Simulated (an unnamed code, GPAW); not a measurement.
# Cost against accuracy in the optics of VSe2 (model structure), part 2 of 2

Aim: to see which settings the spectrum of VSe2 (model structure) depends on, and what each costs. The structure is a model built here, which may or may not match a known phase. The cell is first relaxed with the unnamed code.

GPAW 26.7.0; DFT, LDA, plane-wave PAW (GPAW data sets), scalar-relativistic, RPA, optical limit.

So far. Step 3 (Ground state): There are states at the Fermi level within the smearing, so the occupations stay smeared and the carriers get a Drude term. Step 6 (Carrier damping, 0.4 eV): The strongest peak stays at 3.36 eV.

## 7. Local-field cutoff, 100 eV (continued)

The Im polarisability per area has structure finer than the step of the table below, so its rows give means over 1 eV, whole bins alone (the curve runs from 0.305 to 18.3 eV). Peaks (eV: height): base run 9.6: 0.138, 13.1: 0.231; local-field cutoff, 100 eV 9.6: 0.138, 13.1: 0.232.

The runs together. The Im polarisability per area by photon energy; means over each step:

```csv
photon energy (eV),base run (Å),"local-field cutoff, 100 eV (Å)"
1,0.00870,0.00858
2,0.00453,0.00456
3,0.0117,0.0117
4,0.0124,0.0123
5,0.00977,0.00983
6,0.0291,0.0292
7,0.0633,0.0634
8,0.101,0.100
9,0.106,0.106
10,0.104,0.104
11,0.131,0.131
12,0.141,0.141
13,0.199,0.200
14,0.185,0.186
15,0.218,0.218
16,0.246,0.246
17,0.285,0.285
```

## 8. Fewer bands

The geometry of step 5 again, with the band count changed.

How many empty bands does the window need?

File df.py:

```python
from gpaw.response.df import DielectricFunction

df = DielectricFunction('full.gpw', frequencies={'type': 'nonlinear', 'domega0': 0.03, 'omega2': 8},
                        ecut=80,
                        eta=0.15,
                        nbands=24,
                        truncation='2D',
                        rate=0.1,
                        txt='df.txt')
for direction in ['x']:
    df.get_polarizability(xc='RPA', direction=direction, filename=f'df_{direction}.csv')
```

Run with:

```sh
$ OMP_NUM_THREADS=1 python df.py
```

Numbers of over 12 decimals in the logs are rounded to 6 here.

Log:

```text
Using integrator: PointIntegrator
NonLinearFrequencyDescriptor(from 0.000 to 75.754 eV, 514 points)
Nonperiodic BCs:  [False False  True]
Using integrator: PointIntegrator
NonLinearFrequencyDescriptor(from 0.000 to 75.754 eV, 514 points)
Nonperiodic BCs:  [False False  True]
Using integrator: PointIntegrator

Calculating chi0 body with:
    Ground state adapter containing:
    Number of spins: 2
    Number of kpoints: 900
    Number of irreducible kpoints: 91
    Number of completely occupied states: 10
    Number of partially occupied states: 13

[...]
Integral kind: spectral function wings

Calculating drude chi0 with:
    Number of frequency points:514
    Plasma frequency decay rate: 0.1 eV

    Ground state adapter containing:
    Number of spins: 2
    Number of kpoints: 900
    Number of irreducible kpoints: 91
    Number of completely occupied states: 10
    Number of partially occupied states: 13

Symmetries of q_c:
    Direct symmetries (Uq -> q): 12
    Indirect symmetries (TUq -> q): 12
In total 24 allowed symmetries.

91 groups of equivalent kpoints. 89.888889% reduction.

Integral kind: intraband
Plasma frequency:
[[1.27+0.j 0.  +0.j 0.  +0.j]
 [0.  +0.j 1.27+0.j 0.  +0.j]
 [0.  +0.j 0.  +0.j 0.  -0.j]]
```

Numbers from this step:

| Quantity | Value |
| --- | --- |
| strongest absorbance peak | 3.358 eV |
| peak absorbance | 16.14 % |

The runs together. The absorbance of the free sheet by photon energy; read off at these points:

```csv
photon energy (eV),base run (%),fewer bands (%)
0.50,1.42,1.42
1.00,1.62,1.63
1.50,3.53,3.53
2.00,7.69,7.67
2.50,7.61,7.61
3.00,14.0,14.0
3.34,16.2,16.1
3.50,15.6,15.6
4.00,12.4,12.4
4.50,12.0,12.1
5.00,12.2,12.3
5.32,14.1,14.3
5.50,13.0,13.2
6.00,6.19,-
6.50,4.85,-
7.00,3.92,-
7.50,3.61,-
8.00,6.40,-
8.50,6.59,-
9.00,10.8,-
9.50,14.8,-
10.00,12.3,-
10.50,11.1,-
11.00,10.9,-
11.50,8.25,-
12.00,7.23,-
12.42,9.15,-
12.50,9.13,-
13.00,7.43,-
13.50,6.50,-
14.00,6.29,-
14.50,6.05,-
15.00,5.49,-
15.50,5.01,-
16.00,4.65,-
16.50,4.06,-
17.00,5.28,-
17.39,5.56,-
17.50,5.56,-
18.00,5.22,-
```

The strongest peak stays at 3.36 eV.

## 9. Coarser mesh, 18×18×1

A change of the response mesh tests the sum over the zone.

This step: DFT, LDA, plane-wave PAW (GPAW data sets), scalar-relativistic, bands at fixed density (GPAW 26.7.0).

File nscf.py:

```python
from ase.dft.bandgap import bandgap
from gpaw import GPAW, FermiDirac

calc = GPAW('gs.gpw').fixed_density(kpts={'size': (18, 18, 1), 'gamma': True}, nbands=52, convergence={'bands': 46},
                                    occupations=FermiDirac(0.05), txt='nscf.txt')
print('gap (eV)', bandgap(calc, output=None)[0])
print('direct gap (eV)', bandgap(calc, direct=True, output=None)[0])
print('top band over the Fermi level (eV)', min(calc.get_eigenvalues(kpt=k)[45] for k in range(len(calc.get_ibz_k_points()))) - calc.get_fermi_level())
calc.write('full.gpw', mode='all')
```

Run with:

```sh
$ OMP_NUM_THREADS=1 python nscf.py
```

Log:

```text
Diagonalizing LCAO Hamiltonian
Converting LCAO to pw mode
convergence criteria:
- Maximum integral of absolute [eigenst]ate change: 4e-08 eV^2 / valence electron
maximum number of iterations: 150

SCF iterations
|iter     |      energy | eigst |  dens |  magmom |
|iter:   1||             | +3.48 |       |  +0.6731|
|iter:   2||             | +2.19 |       |  +0.6731|
|iter:   3||             | +1.40 |       |  +0.6731|
[...]
|iter:  12||             | -5.57 |       |  +0.6731|
|iter:  13||             | -6.14 |       |  +0.6731|
```

The run was cut off at its time limit.

## 10. The ladder

Missteps, static runs and runs along another axis are left out of this table.

Results by setting:

```csv
no.,run,strongest absorbance peak (eV)
1,"dielectric function, RPA",3.358
2,"carrier damping, 0.4 eV",3.357
3,fewer bands,3.358
```

## 11. Outcome

* strongest absorbance peak: 3.36 eV
* peak absorbance: 16.2 %

In words: In the base run the highest peak of the absorbance, the carriers’ rise at the lowest energies apart, is 16.2 % of normally incident light, at 3.36 eV (E ∥ x, up to 18 eV). The carriers' damping of 0.1 eV is typed, not computed; it shapes the response at the lowest energies. The magnetic state comes from one start and need not be the lowest. The sum runs over mesh points, so small or evenly spaced maxima can still be ripples of the mesh. The curves end at 18 eV, about where the summed bands run out. GPAW gives the polarisability directly, with the Coulomb interaction cut off across the sheet. In this version of GPAW the matrix elements of the optical limit are incomplete, which can lower ε − 1 by up to a tenth where first-row anions or d states rule, and shift it by more in d metals. GPAW's carrier term has the form −ωp²/(ω + i·rate)², which damps like twice the rate and fails at low energy, so the curves leave the lowest energies out. Besides steps told in other documents, this task had 1 step that ran out of time; those not told in a step above aren't shown.

[Machine, clock and banner lines and Python warnings are left out of the logs.]

[Logs are printed without paths, hosts, clocks, repeated set-up lines and the standing remarks that a program may print on its own settings, such as how far it seeks lower states.]

[Hosts, paths, dates, database ids (printed as entryN), source tags and the programs' standing remarks are cut or masked in the printed files.]
